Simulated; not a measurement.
# The valence band of MoS2 as photoemission sees it

Aim: the valence spectrum of MoS2 from He I to hard X-rays, and which orbitals make each feature.

Method: DFT, LDA, plane-wave PAW, default files, scalar-relativistic, in the first sound run; inputs show where later runs differ.

This is a report of a sequence of runs, with most program output left out.

## (1) Set-up

The structure is trigonal, space group R3m (No. 160). Conventional cell: a = 3.160 Å, b = 3.160 Å, c = 18.450 Å, α = 90.00°, β = 90.00°, γ = 120.00°. Nearest to Mo lie 6 S at 2.39 Å. Nearest to S lie 3 Mo at 2.39 Å. Nearest to S lie 3 Mo at 2.39 Å. Farther neighbours and most contacts between anions are not listed.

## (2) Self-consistent run, DOS and bands

The base run gives the projected DOS, from which the spectra are built. The DOS is taken on a denser mesh than the density.

The input, input.yaml:

```yaml
crystal:
  lattice:
    - [1.58, 0.9122134253, 6.15]
    - [-1.58, 0.9122134253, 6.15]
    - [0.0, -1.8244268506, 6.15]
  atoms:
    - { symbol: Mo, position: [0.0, 0.0, 0.0] }
    - { symbol: S, position: [0.417, 0.417, 0.417] }
    - { symbol: S, position: [0.25, 0.25, 0.25] }
kpoints:
  mp_grid: { grid: [10, 10, 10] }
  band_path:
    path:
      - [[0.0, 0.0, 0.0], [0.5, 0.5, 0.5], [0.818666, 0.181334, 0.5]]
      - [[0.5, -0.181334, 0.181334], [0.5, 0.0, 0.0], [0.0, 0.0, 0.0], [0.340667, -0.340667, 0.0]]
      - [[0.659333, 0.0, 0.340667], [0.5, 0.0, 0.5], [0.0, 0.0, 0.0]]
    npoints: 12
scf:
  occupations: { method: fermi_dirac, width: 0.02 }
  n_extra_bands: 10
hamiltonian:
  xc: lda
  pseudopotentials: { kind: paw }
output:
  forces: true
  stress: true
  dos:
    projected: true
    de: 0.05
    e_range: [-30, 12]
    nscf_kmesh: { grid: [18, 18, 18] }
  fatbands: true
```

Command:

```bash
$ dft run input.yaml --threads 2 --pin off --max-ram 4096MiB --backend cpu --events-out ev --progress --plain --runs-dir out
```

Elapsed: 39 s, on 2 threads of Arm Neoverse V1, shared host; peak memory 0.55 GiB; 76 s of CPU time.

This step gave:

| Quantity | Value |
| --- | --- |
| free energy | -6584.8705 eV |
| Fermi energy | 11.29 eV |
| symmetry operations | 6 |
| pressure | -2.427 GPa |
| gap on the k-mesh | 0.8759 eV |
| zero of energy | valence-band maximum |
| share of occupied states in no projected shell | 0.011 of the occupied states in the window |
| gap on the path | 0.855 eV |
| least direct gap on the path | 1.707 eV |
| valence top on path | 0 eV |

Electronic bands along the path, in eV, zero at the valence-band maximum; v1 is the highest filled band, c1 the lowest empty one:

```csv
point,v4,v3,v2,v1,c1,c2,c3,c4
Γ,-2.36,-2.36,-1.27,-1.22,1.99,1.99,2.43,2.43
halfway,-2.66,-2.35,-2.35,-0.29,2.03,2.03,2.37,2.37
T,-3.52,-2.34,-2.34,0.00,2.09,2.09,2.29,2.29
halfway,-4.10,-2.83,-1.94,-1.56,1.41,1.74,2.15,3.51
H2,-4.40,-3.81,-2.81,-0.84,0.93,2.22,2.97,4.18
jump to H0,-4.40,-3.81,-2.81,-0.84,0.93,2.22,2.97,4.18
halfway,-3.87,-3.18,-2.55,-1.15,1.32,2.23,2.60,3.93
L,-4.09,-2.35,-1.67,-1.53,1.54,1.96,3.38,3.46
halfway,-3.38,-2.61,-1.68,-1.55,1.16,1.75,2.52,3.01
Γ,-2.36,-2.36,-1.27,-1.22,1.99,1.99,2.43,2.43
halfway,-3.81,-2.79,-1.60,-1.55,0.85,1.74,2.23,3.62
S0,-4.41,-3.73,-2.87,-0.82,0.90,2.22,2.95,4.19
jump to S2,-4.41,-3.73,-2.87,-0.82,0.90,2.22,2.95,4.19
halfway,-4.09,-3.25,-2.76,-1.09,1.44,2.36,2.96,3.53
F,-4.02,-2.93,-1.85,-1.34,1.49,2.08,2.91,3.89
halfway,-3.34,-2.65,-2.00,-1.41,1.30,1.60,2.48,3.17
Γ,-2.36,-2.36,-1.27,-1.22,1.99,1.99,2.43,2.43
```

Of the projections kept (Mo s, Mo d, S s, S p, not projected), the largest for each band there; the rest of the weight can lie on other orbitals:

```csv
point,v4,v3,v2,v1,c1,c2,c3,c4
Γ,Mo d 0.57,Mo d 0.57,S p 0.65,S p 0.65,S p 0.57,S p 0.57,S p 0.67,S p 0.67
T,Mo d 0.67,Mo d 0.58,Mo d 0.58,Mo d 0.56,S p 0.58,S p 0.58,S p 0.67,S p 0.67
H2,S p 0.64,S p 0.88,S p 0.71,Mo d 0.79,Mo d 0.79,Mo d 0.47,Mo d 0.58,Mo d 0.53
H0,S p 0.64,S p 0.88,S p 0.71,Mo d 0.79,Mo d 0.79,Mo d 0.47,Mo d 0.58,Mo d 0.53
L,Mo d 0.52,S p 0.78,S p 0.89,Mo d 0.52,Mo d 0.91,Mo d 0.74,Mo d 0.42,S p 0.51
Γ,Mo d 0.57,Mo d 0.57,S p 0.65,S p 0.65,S p 0.57,S p 0.57,S p 0.67,S p 0.67
```

The DOS has structure finer than the step of the table below, so its rows give means over 1 eV, whole bins alone (the curve runs from -16.6 to 9.73 eV). Peaks (eV: height): total -12.9: 5.21, -4.0: 4.55, 1.5: 4.80, 2.1: 5.20; S 3p -6.3: 2.37, -4.7: 2.46, -4.0: 2.72, -2.8: 2.45; Mo 4d -4.1: 1.67, -1.6: 2.42, 1.5: 3.47, 2.1: 2.82; S 3s -12.9: 4.15; Mo 5p* 8.4: 2.50, 9.6: 3.53.

* holds the states left over by the projection beside any projected weight of its own. The DOS by E, zero at the valence-band maximum; means over each step; values in states/eV/cell:

```csv
E (eV),total,S 3p,Mo 4d,S 3s,Mo 5p*,Mo 5s
-16,0,0,0,0,0,0
-15,0.236,0.00594,0.00164,0.134,9.5e-4,0.0932
-14,0.777,0.0337,0.0283,0.548,0.00906,0.157
-13,2.99,0.0763,0.408,2.40,0.0288,0.0654
-12,0,0,0,0,0,0
-11,0,0,0,0,0,0
-10,0,0,0,0,0,0
-9,0,0,0,0,0,0
-8,0,0,0,0,0,0
-7,0.354,0.231,0.0853,0.0120,0.00528,0.0200
-6,2.52,1.56,0.797,0.0520,0.0380,0.0679
-5,2.15,1.32,0.589,0.137,0.0414,0.0579
-4,2.73,1.64,0.939,0.0813,0.0472,0.0275
-3,2.35,1.44,0.801,0.0462,0.0506,0.00881
-2,2.47,1.61,0.733,0.0573,0.0571,0.0147
-1,1.37,0.504,0.804,0.0243,0.0302,0.00991
0,0.0612,0.0245,0.0324,0.00312,8.1e-4,3.2e-4
1,1.30,0.366,0.853,0.0210,0.0435,0.0160
2,3.74,1.31,2.17,0.0842,0.147,0.0400
3,1.72,0.730,0.811,0.0599,0.117,0.00551
4,1.23,0.528,0.567,0.0732,0.0616,0.00410
5,0.116,0.00706,0.00456,0.00261,0.0622,0.0391
6,0.820,0.0555,0.0260,0.0357,0.492,0.211
7,1.37,0.0859,0.0322,0.0645,0.935,0.252
8,2.25,0.0958,0.0492,0.0476,1.83,0.225
9,2.19,0.0616,0.0454,0.0256,1.95,0.109
```

This run's widths, added to any smearing of the DOS itself: Gaussian 0.15 eV, Lorentzian 0.1 eV plus 0.08 an eV of depth. Table of intensity by binding energy, zero at the valence-band maximum; values in % of the maximum within 13 eV:

```csv
binding energy (eV),100 eV,1486.7 eV,2984.3 eV,5414.7 eV
-1,1.56,1.47,0.936,0.651
0,3.72,4.08,2.45,1.58
1,28.5,43.5,24.4,13.9
2,81.3,48.6,27.5,16.5
3,67.2,55.1,30.9,18.1
4,91.8,75.5,43.5,26.6
5,66.4,50.9,31.5,21.4
6,66.1,51.4,29.9,18.8
7,17.8,13.7,8.52,5.89
8,5.01,4.55,3.34,2.72
9,3.59,3.88,3.31,3.02
10,4.12,5.11,4.78,4.61
11,7.12,9.62,9.40,9.29
12,21.2,29.9,29.7,29.5
13,70.5,99.6,99.7,99.7
14,35.1,48.1,49.2,50.2
15,13.5,18.4,19.0,19.7
16,4.97,6.74,6.87,7.02
```

Maxima picked by a test of local sharpness, so broad peaks and shoulders can be missing; peaks within 0.45 eV of a curve's cut are left out. Valence peaks, by row:

```csv
photon energy (eV),binding energy (eV),height (% of the maximum within 13 eV),main shell,its share (%)
100,13.04,70.96,S 3s,95.21
100,5.993,66.26,S 3p,92.84
100,4.643,88.06,S 3p,87.5
100,3.993,92.6,S 3p,92.4
100,2.593,100,S 3p,93.84
100,1.593,63.61,S 3p,90.21
1487,13.04,100.1,S 3s,88.65
1487,6.043,51.63,Mo 4d,57.81
1487,4.643,69.27,Mo 4d,50.63
1487,3.993,76.18,Mo 4d,60.18
1487,2.693,68.85,Mo 4d,54.81
1487,1.543,87.27,Mo 4d,76.75
2984,13.04,100.2,S 3s,93.02
2984,6.043,30.04,Mo 4d,53.65
2984,4.643,43.66,Mo 4d,43.37
2984,3.993,43.85,Mo 4d,56.45
2984,2.693,39.3,Mo 4d,51.85
2984,1.543,49.08,Mo 4d,73.67
5415,13.04,100.3,S 3s,95.18
5415,6.043,18.85,Mo 4d,43.98
5415,4.643,30.44,S 3s,41.18
5415,4.043,26.79,Mo 4d,46.7
5415,2.693,23.76,Mo 4d,44.11
5415,1.543,28.21,Mo 4d,65.92
```

The intensity has structure finer than the step of the table below, so its rows give means over 1 eV, whole bins alone (the curve runs from -16.6 to 1.43 eV). Peaks (eV: height): Mo L-beta2 -3.7: 100.0; S K-beta -2.5: 100.0; S K-beta, E along x -3.9: 97.6; S K-beta, E along y -3.9: 97.6; S K-beta, E along z -4.6: 101, -2.3: 126.

Shapes are the site's partial DOS without matrix elements, which overweights lines from ligand s bands. Table of intensity by emission energy less the core level's binding energy, zero at the valence-band maximum; means over each step; values in % of the unpolarised maximum:

```csv
emission energy less the core level's binding energy (eV),Mo L-beta2,S K-beta,"S K-beta, E along x","S K-beta, E along y","S K-beta, E along z","S L2,3"
-16,4.61,0.901,0.848,0.848,1.01,7.01
-15,7.43,1.48,1.36,1.36,1.73,19.4
-14,12.7,2.56,2.33,2.33,3.01,52.8
-13,17.1,3.13,2.82,2.82,3.76,90.2
-12,14.3,2.35,2.20,2.20,2.66,35.1
-11,10.6,2.27,2.24,2.24,2.32,9.78
-10,10.3,2.98,3.02,3.02,2.89,4.45
-9,13.2,4.71,4.85,4.85,4.43,2.61
-8,21.3,9.67,10.1,10.1,8.85,1.89
-7,40.5,30.7,32.7,32.7,26.6,2.47
-6,65.6,65.0,70.9,70.9,53.3,4.45
-5,83.5,78.2,75.0,75.0,84.4,9.00
-4,97.9,90.4,93.5,93.5,84.2,7.47
-3,98.3,89.9,89.4,89.4,90.8,4.48
-2,96.1,86.3,71.7,71.7,115,4.77
-1,77.3,40.2,31.2,31.2,58.1,2.45
0,38.1,11.3,8.70,8.70,16.4,0.693
```

Sums over each group's atoms; left-over states aren't shared out by site. Site centres, by row:

```csv
group,element,shell,occupied states,centre of occupied part (eV),centre up to the window's top (eV)
Mo1,Mo,5s,0.5229,-10.42,0.7877
Mo1,Mo,4d,5.219,-4.289,-1.134
S2,S,3s,1.75,-12.15,-10.34
S2,S,3p,4.224,-3.97,-2.036
S3,S,3s,1.748,-12.15,-10.32
S3,S,3p,4.22,-3.976,-2.029
```

Window up to 9.7 eV. Shell moments, by row:

```csv
element,shell,occupied states an atom,centre of occupied part (eV),rms width of occupied part (eV),centre up to the window's top (eV),rms width up to the window's top (eV)
Mo,5s,0.5229,-10.42,4.638,0.7877,8.877
Mo,5p*,0.3094,-4.743,3.579,7.392,3.19
Mo,4d,5.219,-4.289,3.119,-1.134,4.176
S,3s,1.749,-12.15,3.061,-10.33,6.049
S,3p,4.222,-3.973,1.944,-2.033,3.656
```

Recipe: projected DOS times atomic cross section and asymmetry factor (linear light, 30° from the polarisation), occupied states only, Fermi edge at 300 K, a Lorentzian width of 0.1 eV growing by 0.08 eV per eV of binding energy, and a resolution of 0.15 eV. Curves are cut 10 eV under the photon energy, above any shell that the free atom's threshold puts out of reach, or at the lower edge of the window: 16.6 eV at 100 eV, 16.6 eV at 1486.7 eV, 16.6 eV at 2984.3 eV and 16.6 eV at 5414.7 eV. A star in tables and legends marks shells that hold the states left over by the projection (1.1 % of the filled ones), a stand-in for orbitals that the files don't project on. Matrix elements of the solid and inelastic losses aren't modelled, nor non-dipole terms, which matter above 3 keV.

Share of each shell in the spectrum's area (%), by photon energy:

```csv
shell,100 eV,1486.7 eV,2984.3 eV,5414.7 eV
Mo 5s,0.5,1.3,2.5,4.2
Mo 4d,1.8,39.9,28.9,18.0
S 3s,29.7,39.6,55.7,69.2
S 3p,67.9,18.9,12.6,8.2
```

Cross sections used, in Mb an electron:

```csv
shell,100 eV,1486.7 eV,2984.3 eV,5414.7 eV
Mo 5s,0.014,2.2e-4,5.9e-5,1.8e-5
Mo 4d,0.021,8.4e-4,9.3e-5,1.1e-5
S 3s,0.12,9.8e-4,2.0e-4,4.3e-5
S 3p,0.13,2.5e-4,2.7e-5,3.5e-6
```

At this level the gap is 0.85 eV on the path.

## (3) A hybrid functional

This step: DFT, HSE06, plane-wave PAW, default files, scalar-relativistic.

Exact exchange corrects much of the semilocal gap error, at a far higher cost.

input.yaml, the sections that differ from step 2:

```yaml
kpoints:
  mp_grid: { grid: [8, 8, 8] }
hamiltonian:
  xc: hse06
  pseudopotentials: { kind: paw }
output:
  forces: true
  dos:
    projected: true
    de: 0.05
    e_range: [-30, 12]
    method: { smearing: { sigma: 0.15, scheme: gaussian } }
# crystal, scf: as in step 2
```

It took 82 s on 2 threads; peak memory 3.7 GiB.

This step gave:

```
free energy                                    : -6765.7986 eV
Fermi energy                                   : 11.48 eV
gap on the k-mesh                              : 1.590 eV
share of occupied states in no projected shell : 0.0117 of the occupied states in the window
```

The two runs compared:

```csv
quantity,this run,base run,difference
gap on the k-mesh (eV),1.5902,0.87591,0.714
```

One result that differs is the gap on the k-mesh, 1.59 eV against 0.876 eV.

## (4) With a Hubbard U

This step: DFT, LDA+U, plane-wave PAW, default files, scalar-relativistic.

Semilocal functionals spread d and f electrons too much; a Hubbard U localises them.

input.yaml, the sections that differ from step 3:

```yaml
kpoints:
  mp_grid: { grid: [10, 10, 10] }
  band_path:
    path:
      - [[0.0, 0.0, 0.0], [0.5, 0.5, 0.5], [0.818666, 0.181334, 0.5]]
      - [[0.5, -0.181334, 0.181334], [0.5, 0.0, 0.0], [0.0, 0.0, 0.0], [0.340667, -0.340667, 0.0]]
      - [[0.659333, 0.0, 0.340667], [0.5, 0.0, 0.5], [0.0, 0.0, 0.0]]
    npoints: 12
hamiltonian:
  xc: lda
  pseudopotentials: { kind: paw }
  hubbard: [{ species: Mo, l: d, u_eff: 4.4 }]
output:
  forces: true
  stress: true
  dos:
    projected: true
    de: 0.05
    e_range: [-30, 12]
    nscf_kmesh: { grid: [18, 18, 18] }
  fatbands: true
# crystal, scf: as in step 3
```

It took 40 s on 2 threads; peak memory 0.74 GiB; 80 s of CPU time.

Numbers from this step:

```yaml
free_energy: -6579.4265 eV
fermi_energy: 11.06 eV
pressure: -2.484 GPa
gap_on_the_k_mesh: 0.9211 eV
share_of_occupied_states_in_no_projected_shell: 0.0108 of the occupied states in the window
gap_on_the_path: 0.7808 eV
least_direct_gap_on_the_path: 1.468 eV
```

The electronic bands at the labelled points (eV, zero at the valence-band maximum; v1 is the highest filled band, c1 the lowest empty one):

```csv
point,v4,v3,v2,v1,c1,c2,c3,c4
Γ,-2.03,-2.03,-1.29,-1.00,2.30,2.30,2.62,2.62
halfway,-2.49,-2.01,-2.01,-0.26,2.34,2.34,2.57,2.57
T,-3.34,-2.00,-2.00,0.00,2.39,2.39,2.49,2.49
halfway,-3.79,-2.67,-1.71,-1.50,1.58,2.09,2.23,3.83
H2,-4.20,-3.56,-2.55,-0.71,0.83,2.51,3.15,4.52
jump to H0,-4.20,-3.56,-2.55,-0.71,0.83,2.51,3.15,4.52
halfway,-3.60,-2.98,-2.28,-1.05,1.28,2.37,2.90,4.25
L,-3.76,-2.09,-1.46,-1.44,1.66,1.97,3.69,3.78
halfway,-3.06,-2.44,-1.63,-1.36,1.28,1.92,2.85,3.33
Γ,-2.03,-2.03,-1.29,-1.00,2.30,2.30,2.62,2.62
halfway,-3.52,-2.65,-1.57,-1.30,0.99,1.85,2.56,3.94
S0,-4.20,-3.49,-2.60,-0.69,0.79,2.52,3.13,4.53
jump to S2,-4.20,-3.49,-2.60,-0.69,0.79,2.52,3.13,4.53
halfway,-3.81,-3.04,-2.50,-0.99,1.42,2.50,3.28,3.84
F,-3.69,-2.68,-1.63,-1.26,1.61,2.10,3.21,4.21
halfway,-3.02,-2.47,-1.84,-1.33,1.44,1.78,2.79,3.49
Γ,-2.03,-2.03,-1.29,-1.00,2.30,2.30,2.62,2.62
```

Of the projections kept (Mo s, Mo d, S s, S p, not projected), the largest for each band there; the rest of the weight can lie on other orbitals:

```csv
point,v4,v3,v2,v1,c1,c2,c3,c4
Γ,Mo d 0.55,Mo d 0.55,Mo d 0.61,S p 0.97,S p 0.55,S p 0.55,S p 0.68,S p 0.68
T,S p 0.97,Mo d 0.56,Mo d 0.56,Mo d 0.52,S p 0.56,S p 0.56,S p 0.67,S p 0.67
H2,S p 0.63,S p 0.89,S p 0.71,Mo d 0.78,Mo d 0.77,Mo d 0.48,Mo d 0.57,Mo d 0.54
H0,S p 0.63,S p 0.89,S p 0.71,Mo d 0.78,Mo d 0.77,Mo d 0.48,Mo d 0.57,Mo d 0.54
L,Mo d 0.50,S p 0.78,Mo d 0.49,S p 0.88,Mo d 0.90,Mo d 0.73,Mo d 0.43,S p 0.50
Γ,Mo d 0.55,Mo d 0.55,Mo d 0.61,S p 0.97,S p 0.55,S p 0.55,S p 0.68,S p 0.68
```

The DOS has structure finer than the step of the table below, so its rows give means over 1 eV, whole bins alone (the curve runs from -16.4 to 9.94 eV). Peaks (eV: height): total -12.6: 5.49, -3.7: 4.99, 1.6: 4.70, 1.8: 3.96; S 3p -6.0: 2.06, -4.6: 2.16, -3.7: 3.08, -2.4: 2.27; Mo 4d -3.7: 1.74, -1.6: 2.02, 1.6: 3.29, 1.8: 2.41; S 3s -12.6: 4.38; Mo 5p* 8.7: 2.57.

* holds the states left over by the projection beside any projected weight of its own. The DOS by E, zero at the valence-band maximum; means over each step; values in states/eV/cell:

```csv
E (eV),total,S 3p,Mo 4d,S 3s,Mo 5p*,Mo 5s
-15,0.115,0.00227,5.3e-4,0.0627,2.9e-4,0.0487
-14,0.606,0.0254,0.0157,0.389,0.00572,0.170
-13,2.89,0.0847,0.342,2.33,0.0317,0.0952
-12,0.391,0.00371,0.0759,0.309,0.00111,3.9e-4
-11,0,0,0,0,0,0
-10,0,0,0,0,0,0
-9,0,0,0,0,0,0
-8,0,0,0,0,0,0
-7,0.120,0.0751,0.0330,0.00451,0.00170,0.00573
-6,2.34,1.42,0.764,0.0452,0.0357,0.0788
-5,1.88,1.17,0.536,0.0968,0.0343,0.0368
-4,2.87,1.72,0.936,0.117,0.0506,0.0501
-3,2.14,1.22,0.827,0.0306,0.0454,0.00866
-2,2.92,1.96,0.802,0.0756,0.0637,0.0143
-1,1.66,0.717,0.868,0.0326,0.0344,0.0128
0,0.0712,0.0320,0.0340,0.00384,9.3e-4,4.5e-4
1,0.897,0.259,0.580,0.0140,0.0300,0.0138
2,3.48,1.19,2.07,0.0664,0.114,0.0428
3,1.98,0.783,0.970,0.0723,0.146,0.00559
4,1.60,0.692,0.737,0.0807,0.0843,0.00460
5,0.0757,0.0161,0.0242,0.00489,0.0195,0.0110
6,0.676,0.0455,0.0218,0.0291,0.398,0.182
7,1.13,0.0726,0.0279,0.0533,0.756,0.218
8,2.12,0.103,0.0462,0.0578,1.64,0.264
9,2.29,0.0697,0.0468,0.0321,2.01,0.131
```

Maxima picked by a test of local sharpness, so broad peaks and shoulders can be missing; peaks within 0.45 eV of a curve's cut are left out. Valence peaks, by row:

```csv
photon energy (eV),binding energy (eV),height (% of the maximum within 13 eV),main shell,its share (%)
100,12.78,75.31,S 3s,95.82
100,5.834,63.61,S 3p,94
100,4.484,83.92,S 3p,88.01
100,3.684,90.68,S 3p,94.37
100,2.234,100,S 3p,94.68
1487,12.78,100,S 3s,89.27
1487,5.884,47.83,Mo 4d,59.1
1487,4.484,63.9,Mo 4d,51.63
1487,3.684,69.42,Mo 4d,60.92
1487,2.434,63.56,Mo 4d,55.07
1487,1.484,79.91,Mo 4d,70.91
5950,12.78,100,S 3s,95.73
5950,5.884,15.72,Mo 4d,42.12
5950,4.484,26.24,S 3s,44.91
5950,3.734,21.09,Mo 4d,46.25
5950,2.384,19.75,Mo 4d,40.38
5950,1.484,23.06,Mo 4d,57.57
9252,12.78,100,S 3s,96.2
9252,5.934,12,S 3s,31.44
9252,4.484,21.88,S 3s,54.11
9252,2.334,14.31,S 3s,42.78
9252,1.484,15.78,Mo 4d,46.86
```

Spectra as before, but with a recipe of its own (widths, and in some runs the light), which changes peak heights and what is resolved: Gaussian 0.35 eV, Lorentzian 0.05 eV plus 0.08 times the binding energy, linear light, analyser at 10°, Fermi edge at 20 K; some photon energies differ too.

Side by side:

```csv
quantity,this run,base run,difference
gap on the path (eV),0.7808,0.855,-0.0742
least direct gap on the path (eV),1.4681,1.707,-0.239
gap on the k-mesh (eV),0.92113,0.87591,0.0452
```

The two runs differ clearly in the least direct gap on the path: 1.47 eV against 1.71 eV.

(Part 1 of 2 ends here.)

[Logs are printed without paths, hosts, clocks, repeated set-up lines and the standing remarks that a program may print on its own settings, such as how far it seeks lower states.]

[Hosts, paths, dates, database ids (printed as entryN), source tags and the programs' standing remarks are cut or masked in the printed files.]

[Maps of the electrostatic potential energy from the program leave out the sawtooth potential of an applied field or a dipole correction, so their vacuum need not be flat; work functions include it.]

[Peak lists hold at most the 14 tallest peaks of each spectrum; further lines can be left out.]
